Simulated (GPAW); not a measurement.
# Near-edge structure at the Cu K edge of CdCu2GeSe4 (I-42m), part 2 of 3

What does one-electron theory with a core hole give for the Cu K edge of CdCu2GeSe4 (I-42m)?

GPAW 26.7.0; X-ray absorption from dipole matrix elements to empty bands, plane-wave PAW LDA.

So far. Step 2 (The field without a hole): The mesh shows no gap, so the system is treated as a metal and the core electron is put at the Fermi level (neutral cell). Step 3 (Spectrum without a core hole, Cu atom 7): Main maxima below 30 eV (height): 7.0 eV (1.34), 13.2 eV (1.58) and 29.2 eV (1.14). A K edge sees empty p states on the absorber.

### Step 5. Spectrum with XCH, Cu atom 7

The holes are 6.9 Å apart. In GPAW the data set carries the hole's charge, so charge=0 means a charged cell and charge=-1 a neutral one. The excited electron is kept in the cell, where it fills the lowest empty states and screens the hole. After the field has converged, empty bands are computed with the density fixed and the dipole matrix elements are summed.

Input file xas.py:

```python
import numpy as np
from ase import Atoms
from ase.parallel import parprint, paropen
from gpaw import GPAW, PW, FermiDirac, Mixer, MixerDif, setup_paths
from gpaw.test import gen
setup_paths.insert(0, '.')
gen('Cu', name='fch1s', xcname='LDA', corehole=(1, 0, 1), write_xml=True)
from gpaw.mpi import world
world.barrier()

atoms = Atoms('Cd2Se8Ge2Cu4',
    cell=[[-2.8741, 2.8741, 5.52665],
     [2.8741, -2.8741, 5.52665],
     [5.7482, 5.7482, 0]],
    scaled_positions=[[0, 0, 0],
     [0.5, 0.5, 0.5],
     [0.1368, 0.5958, 0],
     [0.6368, 0.0958, 0.5],
     [0.6337, 0.6337, 0.2295],
     [0.1337, 0.1337, 0.7295],
     [0.5958, 0.1368, 0],
     [0.0958, 0.6368, 0.5],
     [0.1337, 0.1337, 0.2705],
     [0.6337, 0.6337, 0.7705],
     [0.5, 0.5, 0],
     [0, 0, 0.5],
     [0.5, 0, 0.25],
     [0, 0.5, 0.75],
     [0, 0.5, 0.25],
     [0.5, 0, 0.75]],
    pbc=True)
atoms.calc = calc = GPAW(legacy_gpaw=True, mode=PW(430), xc='LDA', setups={12: 'fch1s'},
    kpts={'size': (4, 4, 3), 'gamma': True}, occupations=FermiDirac(0.1),
    charge=-1, mixer=Mixer(0.1, 5, 50), maxiter=150,
    convergence={'density': 0.0001}, txt='scf.txt')
energy = atoms.get_potential_energy() + calc.get_reference_energy()
ef = calc.get_fermi_level()
out = dict(energy=energy, fermi=ef, forces=atoms.get_forces().tolist())
parprint(f'all-electron energy {energy:.4f} eV, Fermi level {ef:.4f} eV')
ev = np.array([[calc.get_eigenvalues(k, s) for k in range(len(calc.get_ibz_k_points()))] for s in range(calc.get_number_of_spins())])
out['homo'], out['lumo'], out['counts'] = ev[ev < ef].max(), ev[ev > ef].min(), sorted(set((ev < ef).sum((0, 2)).tolist()))
out['filled'] = (ev[:, 0] < ef).sum(1).tolist()

from ase.units import Ha
from gpaw.xas import dipole_matrix_elements
nb = int(calc.get_number_of_electrons() / 2) + 219
top, nb = nb, nb + 8 + nb // 12
nscf = calc.fixed_density(kpts={'size': (4, 4, 3), 'gamma': True}, nbands=nb,
    convergence={'bands': top, 'eigenstates': 1e-5}, maxiter=60, txt='nscf.txt')
cell = atoms.cell.array
ops = [cell.T @ U.T @ np.linalg.inv(cell.T) for U in nscf.wfs.kd.symmetry.op_scc]
E = np.arange(-6, 34, 0.1)
fwhm = np.interp(E, [4, 25], [1.55, 3.5])
Y, X, zero, highest = 0, 0, 1e9, 1e9
for spin in range(nscf.get_number_of_spins()):
    wfs = nscf.wfs
    A = dipole_matrix_elements(wfs.setups[12])
    eps = np.zeros((wfs.kd.nibzkpts, nb))
    d = np.zeros((3, A.shape[1], wfs.kd.nibzkpts, nb), complex)
    for kpt in wfs.kpt_u:
        if kpt.s == spin and 12 in kpt.P_ani:
            eps[kpt.k] = kpt.eps_n * Ha
            d[:, :, kpt.k] = (kpt.weight * wfs.nspins / 2) ** 0.5 * np.inner(A, kpt.P_ani[12])
    world.sum(eps)
    world.sum(d)
    T = np.einsum('amkn,bmkn->abkn', d, d.conj()).real
    T = sum(np.einsum('ai,ijkn,bj->abkn', R, T, R) for R in ops) / len(ops)
    empty = eps > ef
    zero, highest = min(zero, eps[empty].min()), min(highest, eps[:, top - 1].min())
    lines = [(eps, T, empty)] if spin == 0 else lines + [(eps, T, empty)]
for eps, T, empty in lines:
    f = np.einsum('aakn->akn', T).reshape(3, -1)
    x = eps.ravel() - zero
    w = np.interp(x, E, fwhm) / 2.35482
    g = np.exp(-0.5 * ((E[:, None] - x) / w) ** 2) / (w * (2 * np.pi) ** 0.5)
    Y = Y + (f * empty.ravel()) @ g.T
    X = X + (f * ~empty.ravel()) @ g.T
out.update(E=E.round(2).tolist(), xas=Y.tolist(), xes=X.tolist(), zero=zero, valid=highest - zero, nk=len(eps), nb=nb)
for i in range(0, len(E), 10):
    parprint(f'{E[i]:7.2f}', *(f'{v:10.3e}' for v in Y[:, i]))
import json
with paropen('out.json', 'w') as f:
    json.dump(out, f)
```

Command:

```console
$ OMP_NUM_THREADS=1 mpirun -n 4 gpaw python xas.py
```

Numbers of over 12 decimals in the logs are rounded to 6 here.

The log of the run:

```text
Input parameters:
  charge: -1
  convergence: {density: 0.0001}
  kpts: {gamma: True,
         size: (4, 4, 3)}
  maxiter: 150
  mixer: {backend: pulay,
          beta: 0.1,
          method: separate,
          nmaxold: 5,
          weight: 50}
  mode: {ecut: 430.0,
         name: pw}
  occupations: {fixmagmom: False,
                name: fermi-dirac,
                width: 0.1}
  setups: {12: fch1s}

Initialize ...

[... PAW data sets ...]

Reference energy: -1117050.449301  # eV

Spin-paired calculation

[... convergence settings ...]
Symmetries present (total): 1
  [... symmetry matrices ...]

48 k-points: 4 x 4 x 3 Monkhorst-Pack grid + [1/8,1/8,0.000000]
26 k-points in the irreducible part of the Brillouin zone
       k-points in crystal coordinates                weights
   0:     0.00000000    0.00000000    0.00000000          1/48
   1:     0.00000000    0.00000000    0.33333333          2/48
   2:     0.00000000    0.25000000   -0.33333333          2/48
   3:     0.00000000    0.25000000    0.00000000          2/48
   4:     0.00000000    0.25000000    0.33333333          2/48
   5:     0.00000000    0.50000000    0.00000000          1/48
   6:     0.00000000    0.50000000    0.33333333          2/48
   7:     0.25000000   -0.25000000   -0.33333333          2/48
   8:     0.25000000   -0.25000000    0.00000000          2/48
   9:     0.25000000   -0.25000000    0.33333333          2/48
          ...
  25:     0.50000000    0.50000000    0.33333333          2/48

Wave functions: Plane wave expansion
  Cutoff energy: 430.000 eV
  Number of coefficients (min, max): 7384, 7431
  Pulay-stress correction: 0.000000 eV/Ang^3 (de/decut=0.000000)
  Using FFTW library
  Wavefunction extrapolation:
    Improved wavefunction reuse through dual PAW basis

Occupation numbers: Fermi-Dirac:
  width: 0.1000  # eV

Eigensolver
   Davidson(niter=2)

Densities:
  Coarse grid: 35*35*40 grid
  Fine grid: 70*70*80 grid
  Total Charge: 0.000000

Density mixing:
  Method: separate
  Backend: pulay
  Linear mixing parameter: 0.1
  old densities: 5
  Width of damping distribution: 1.1
  Damping of long wavelength oscillations: 50

[... Hamiltonian set-up ...]
Number of atoms: 16
Number of atomic orbitals: 94
Number of bands in calculation: 79
Number of valence electrons: 125
Bands to converge: occupied

... initialized

Initializing position-dependent things.

Density initialized from atomic densities
Creating initial wave functions:
  79 bands from LCAO basis set

                         Se

               Se
                 Se Cd
           Ge         Cu
         Se            Se
             Cu            Cu
              Se        Se
                SeCu

                    Ge
           Cd

Atomic positions and initial magnetic moments

Positions:
   0 Cd     0.000000    0.000000    0.000000    ( 0.0000,  0.0000,  0.0000)
   1 Cd     2.874100    2.874100    5.526650    ( 0.0000,  0.0000,  0.0000)
   2 Se     1.319212   -1.319212    4.048824    ( 0.0000,  0.0000,  0.0000)
   3 Se     1.319212    4.428988    4.048824    ( 0.0000,  0.0000,  0.0000)
   4 Se     1.319212    1.319212    7.004476    ( 0.0000,  0.0000,  0.0000)
   5 Se     4.193312    4.193312    1.477826    ( 0.0000,  0.0000,  0.0000)
   6 Se    -1.319212    1.319212    4.048824    ( 0.0000,  0.0000,  0.0000)
[...]
13 Cu     5.748200    2.874100    2.763325    ( 0.0000,  0.0000,  0.0000)
  14 Cu     2.874100    0.000000    2.763325    ( 0.0000,  0.0000,  0.0000)
  15 Cu     2.874100    5.748200    2.763325    ( 0.0000,  0.0000,  0.0000)

Unit cell:
           periodic     x           y           z      points  spacing
  1. axis:    yes   -2.874100    2.874100    5.526650    35     0.1871
  2. axis:    yes    2.874100   -2.874100    5.526650    35     0.1871
  3. axis:    yes    5.748200    5.748200    0.000000    40     0.2032

  Lengths:   6.860376   6.860376   8.129182
  Angles:   90.000000  90.000000  72.665467

Effective grid spacing dv^(1/3) = 0.1953

iter:   1   -85.297315
iter:   2   -80.070556   -0.70  -1.16
iter:   3   -78.561750   -1.65  -1.27
iter:   4   -77.747983   -1.22  -1.35
iter:   5   -77.467998   -2.35  -1.62
iter:   6   -77.718228   -1.39  -1.71
iter:   7   -77.476325   -2.97  -2.25
iter:   8   -77.346829   -2.22  -2.36
iter:   9   -77.344705   -3.78  -2.53
iter:  10   -77.342942c  -4.03  -2.74
iter:  11   -77.343507c  -3.80  -3.07
iter:  12   -77.342136c  -4.18  -3.28
iter:  13   -77.342119c  -5.92  -3.57
iter:  14   -77.342156c  -5.18  -3.60
iter:  15   -77.342097c  -5.10  -3.84
iter:  16   -77.342078c  -6.42  -4.04c
iter:  17   -77.342075c  -6.64  -4.14c
iter:  18   -77.342077c  -6.72  -4.23c
iter:  19   -77.342070c  -6.73  -4.46c
iter:  20   -77.342070c  -7.64c -4.78c

Converged after 20 iterations.

Dipole moment: (-0.252501, -0.147029, -29.974616) |e|*Ang

Energy contributions relative to reference atoms: (reference = -1117050.449301)

Kinetic:       +109.189164
Potential:     -107.205726
External:        +0.000000
XC:             -79.536555
Entropy (-ST):   -0.114228
Local:           +0.268160
SIC:             +0.000000
--------------------------
Free energy:    -77.399184
Extrapolated:   -77.342070

Showing only first 2 kpts
 Kpt  Band  Eigenvalues  Occupancy
  0    60      4.96723    1.99991
  0    61      5.02664    1.99984
  0    62      5.04366    1.99981
  0    63      5.45189    1.98851

  1    60      4.63297    2.00000
  1    61      4.96112    1.99991
  1    62      5.88690    1.38163
[...]
Fermi level: 5.96729

No gap
No difference between direct/indirect transitions

Forces in eV/Ang:
  0 Cd   -0.22766    0.02213    0.01570
  1 Cd    0.22766   -0.02213    0.01571
  2 Se    0.43594   -0.44305   -0.48035
  3 Se    0.83145   -0.28265   -0.31181
  4 Se    0.19803    0.87923    0.32555
  5 Se    0.54667    0.39371    0.44393
  6 Se   -0.83144    0.28265   -0.31180
[...]
13 Cu   -0.00001    0.00001    0.00922
 14 Cu   -0.00001    0.00001    0.17214
 15 Cu    0.00001   -0.00001   -0.17169
Scalar-relativistic atomic LDA calculation for Cu (Copper, Z=29)
Core hole in 1s state (1s occupation: 1.0)
600 radial gridpoints.
|------------------------------------------------|
|------------------------------------------------|
[... the atom generator's iteration count ...]

Energy contributions:
-------------------------
Kinetic:    +1336.692400
XC:           -57.131451
Potential:  -2600.779951
-------------------------
Total:      -1321.219003

state      eigenvalue         ekin         rmax
-----------------------------------------------
1s^1.0 :  -337.058981   426.036309        0.034
2s^2.0 :   -41.859242    83.018235        0.193
2p^6.0 :   -37.118937    82.366106        0.153
3s^2.0 :    -4.941495    18.413630        0.596
3p^6.0 :    -3.402187    16.582998        0.594
3d^10.0:    -0.747943    11.230631        0.562
4s^1.0 :    -0.517664     1.791433        2.006
4p^0.0 :    -0.294182     1.077284        2.520
-----------------------------------------------
(units: Bohr and Hartree)

Generating PAW setup
Kinetic energy of the core from tauc = 1233.538363
Cutoffs:
rc(s)=2.200
rc(p)=2.200
rc(d)=2.000
rc(vbar)=1.800
rc(comp)=2.000
rc(nct)=2.200

Kinetic energy of the core states: 1222.594660
Charge: 1.0
Core electrons: 17.0
Valence electrons: 11.0
Pseudo-core charge: 0.267927
Shape function alpha=2.500
Pseudo-electron charge 3.306954
state    eigenvalue         norm
--------------------------------
4s(1) :    -0.517664     1.110086
*s    :     0.482336
4p(0) :    -0.294182     1.012069
*p    :     0.705818
3d(10):    -0.747943     0.192894
*d    :     0.252057
--------------------------------

Diagonalizing with gridspacing h=0.050

state   all-electron     PAW
-------------------------------
4s:      -0.517664    -0.517809
4p:      -0.294182    -0.294289
3d:      -0.747943    -0.748405
*f:                   -0.018700
-------------------------------
all-electron energy -1117127.7914 eV, Fermi level 5.9673 eV
[...]
31.00  1.689e-07  1.692e-07  1.669e-07
  32.00  1.742e-07  1.741e-07  1.683e-07
  33.00  1.762e-07  1.752e-07  1.701e-07
```

Elapsed: 11 min, on 4 MPI ranks of Arm Neoverse V2, shared host; peak memory 0.87 GiB; 42 min of CPU time.

The Cu K spectrum, Cu atom 7, excited-electron core hole (neutral cell) (energy from the lowest empty level; intensity scaled to a mean of 1 over the first 20 eV; polarised curves are means over the symmetry-equivalent atoms):

| E (eV) | isotropic | ε ⊥ c | ε ∥ c |
| --- | --- | --- | --- |
| -2.0 | 0.00 | 0.00 | 0.00 |
| -1.5 | 0.00 | 0.00 | 0.00 |
| -1.0 | 0.01 | 0.01 | 0.00 |
| -0.5 | 0.04 | 0.05 | 0.01 |
| 0.0 | 0.09 | 0.12 | 0.04 |
| 0.5 | 0.18 | 0.22 | 0.11 |
| 1.0 | 0.31 | 0.35 | 0.23 |
| 1.5 | 0.45 | 0.47 | 0.41 |
| 2.0 | 0.56 | 0.52 | 0.63 |
| 2.5 | 0.64 | 0.52 | 0.86 |
| 3.0 | 0.75 | 0.58 | 1.10 |
| 3.5 | 0.93 | 0.74 | 1.31 |
| 4.0 | 1.10 | 0.94 | 1.43 |
| 4.5 | 1.23 | 1.14 | 1.42 |
| 5.0 | 1.35 | 1.35 | 1.35 |
| 5.5 | 1.44 | 1.53 | 1.26 |
| 6.0 | 1.43 | 1.55 | 1.18 |
| 6.5 | 1.30 | 1.41 | 1.09 |
| 7.0 | 1.16 | 1.24 | 1.00 |
| 7.5 | 1.06 | 1.13 | 0.94 |
| 8.0 | 1.02 | 1.05 | 0.94 |
| 8.5 | 0.99 | 1.00 | 0.97 |
| 9.0 | 0.96 | 0.96 | 0.97 |
| 9.5 | 0.96 | 0.96 | 0.95 |
| 10.0 | 1.01 | 1.02 | 0.97 |
| 10.5 | 1.13 | 1.15 | 1.08 |
| 11.0 | 1.29 | 1.31 | 1.25 |
| 11.5 | 1.42 | 1.42 | 1.41 |
| 12.0 | 1.46 | 1.44 | 1.49 |
| 12.5 | 1.39 | 1.36 | 1.44 |
| 13.0 | 1.27 | 1.24 | 1.31 |
| 13.5 | 1.14 | 1.14 | 1.15 |
| 14.0 | 1.04 | 1.05 | 1.02 |
| 14.5 | 0.99 | 1.00 | 0.96 |
| 15.0 | 0.96 | 0.97 | 0.95 |
| 15.5 | 0.96 | 0.96 | 0.95 |
| 16.0 | 0.96 | 0.96 | 0.95 |
| 16.5 | 0.96 | 0.97 | 0.94 |
| 17.0 | 0.96 | 0.97 | 0.93 |
| 17.5 | 0.95 | 0.96 | 0.93 |
| 18.0 | 0.93 | 0.93 | 0.93 |
| 18.5 | 0.91 | 0.90 | 0.92 |
| 19.0 | 0.89 | 0.88 | 0.91 |
| 19.5 | 0.88 | 0.87 | 0.90 |
| 20.0 | 0.88 | 0.88 | 0.89 |
| 20.5 | 0.88 | 0.88 | 0.88 |
| 21.0 | 0.89 | 0.89 | 0.88 |
| 21.5 | 0.89 | 0.89 | 0.87 |
| 22.0 | 0.88 | 0.89 | 0.87 |
| 22.5 | 0.88 | 0.89 | 0.87 |
| 23.0 | 0.89 | 0.89 | 0.88 |
| 23.5 | 0.90 | 0.90 | 0.90 |
| 24.0 | 0.91 | 0.91 | 0.91 |
| 24.5 | 0.92 | 0.92 | 0.93 |
| 25.0 | 0.94 | 0.93 | 0.94 |
| 25.5 | 0.95 | 0.95 | 0.96 |
| 26.0 | 0.97 | 0.96 | 0.98 |
| 26.5 | 0.98 | 0.98 | 0.99 |
| 27.0 | 0.99 | 0.98 | 1.00 |
| 27.5 | 0.99 | 0.98 | 1.01 |
| 28.0 | 0.99 | 0.98 | 1.00 |
| 28.5 | 0.98 | 0.97 | 0.99 |
| 29.0 | 0.96 | 0.96 | 0.97 |
| 29.5 | 0.95 | 0.95 | 0.96 |
| 30.0 | 0.94 | 0.94 | 0.94 |
| 30.5 | 0.94 | 0.94 | 0.94 |
| 31.0 | 0.95 | 0.95 | 0.94 |
| 31.5 | 0.96 | 0.96 | 0.94 |
| 32.0 | 0.97 | 0.98 | 0.95 |

Main maxima below 30 eV (height): 5.8 eV (1.45), 12.0 eV (1.46) and 27.4 eV (0.99). 

The total-energy difference is 8991.62 eV. One term is added: -29.79 eV, since the hole is spin-paired here and a spin-polarised one costs that much less in the free atom (computed apart). The photon energy is then 8961.83 eV. The tabulated edge of the element is 8979 eV. The functional leaves an error in such absolute values: in the free atom LDA prices this hole 18.3 eV below PBE (computed apart), and PBE is itself good to a few eV.

### Step 6. Reference energy of the cell

The cell and mesh change for the next run, so it gets a reference energy of its own.

Input file scf.py:

```python
import numpy as np
from ase import Atoms
from ase.parallel import parprint, paropen
from gpaw import GPAW, PW, FermiDirac, Mixer, MixerDif, setup_paths
from gpaw.test import gen
setup_paths.insert(0, '.')
gen('Cu', name='nch1s', xcname='LDA', corehole=(1, 0, 0), write_xml=True)
from gpaw.mpi import world
world.barrier()

atoms = Atoms('CdSe4GeCu2',
    cell=[[0, -5.7482, 0],
     [-5.7482, 0, 0],
     [2.8741, -2.8741, -5.52665]],
    scaled_positions=[[0, 0, 0],
     [0.5958, 0.4042, 0.2674],
     [0.4042, 0.1368, 0.7326],
     [0.1368, 0.8632, 0.2674],
     [0.8632, 0.5958, 0.7326],
     [0.5, 0.5, 0],
     [0.75, 0.75, 0.5],
     [0.25, 0.25, 0.5]],
    pbc=True)
atoms.calc = calc = GPAW(legacy_gpaw=True, mode=PW(430), xc='LDA', setups={6: 'nch1s'},
    kpts={'size': (5, 5, 5), 'gamma': True}, occupations=FermiDirac(0.1),
    charge=0, mixer=Mixer(0.1, 5, 50), maxiter=150,
    convergence={'density': 0.0001}, txt='scf.txt')
energy = atoms.get_potential_energy() + calc.get_reference_energy()
ef = calc.get_fermi_level()
out = dict(energy=energy, fermi=ef, forces=atoms.get_forces().tolist())
parprint(f'all-electron energy {energy:.4f} eV, Fermi level {ef:.4f} eV')
ev = np.array([[calc.get_eigenvalues(k, s) for k in range(len(calc.get_ibz_k_points()))] for s in range(calc.get_number_of_spins())])
out['homo'], out['lumo'], out['counts'] = ev[ev < ef].max(), ev[ev > ef].min(), sorted(set((ev < ef).sum((0, 2)).tolist()))
out['filled'] = (ev[:, 0] < ef).sum(1).tolist()
import json
with paropen('out.json', 'w') as f:
    json.dump(out, f)
```

Command:

```console
$ OMP_NUM_THREADS=1 mpirun -n 4 gpaw python scf.py
```

The log of the run:

```text
Input parameters:
  convergence: {density: 0.0001}
  kpts: {gamma: True,
         size: (5, 5, 5)}
  maxiter: 150
  mixer: {backend: pulay,
          beta: 0.1,
          method: separate,
          nmaxold: 5,
          weight: 50}
  mode: {ecut: 430.0,
         name: pw}
  occupations: {fixmagmom: False,
                name: fermi-dirac,
                width: 0.1}
  setups: {6: nch1s}

Initialize ...

[...]
warnings.warn(
<dir> UserWarning: Using symmetrized grid: (35,35,35).

  warnings.warn('Using symmetrized grid: ({},{},{}).\n'.format(*N_c))
<dir> UserWarning: Using symmetrized grid: (35,35,35).

  warnings.warn('Using symmetrized grid: ({},{},{}).\n'.format(*N_c))
<dir> UserWarning: Using symmetrized grid: (35,35,35).

  warnings.warn('Using symmetrized grid: ({},{},{}).\n'.format(*N_c))
all-electron energy -563059.7137 eV, Fermi level 5.1787 eV
[key lines of the parts left out:]
Converged after 19 iterations.
Dipole moment: (0.000000, 0.000000, -0.000000) |e|*Ang
Free energy:    -35.045219
Fermi level: 5.17866
```

It took 37 s on 4 MPI ranks; peak memory 0.27 GiB; 2.5 min of CPU time.

Reference energy: -563059.714 eV with the cores included.

[end of part 2 of 3]

[Banner, clock and machine lines of the logs are left out without a mark of their own.]

[Logs are printed without paths, hosts, clocks, repeated set-up lines and the standing remarks that a program may print on its own settings, such as how far it seeks lower states.]

[Hosts, paths, dates, database ids (printed as entryN), source tags and the programs' standing remarks are cut or masked in the printed files.]

[Lists of maxima count a maximum above −3 eV only where it reaches 4 % of the highest in the window and stands out from its surroundings by 2 % of it (1.5 % where it reaches 55 %); shoulders and weaker maxima are passed over, and of the rest the first, up to two pre-edge ones and the few strongest are named.]
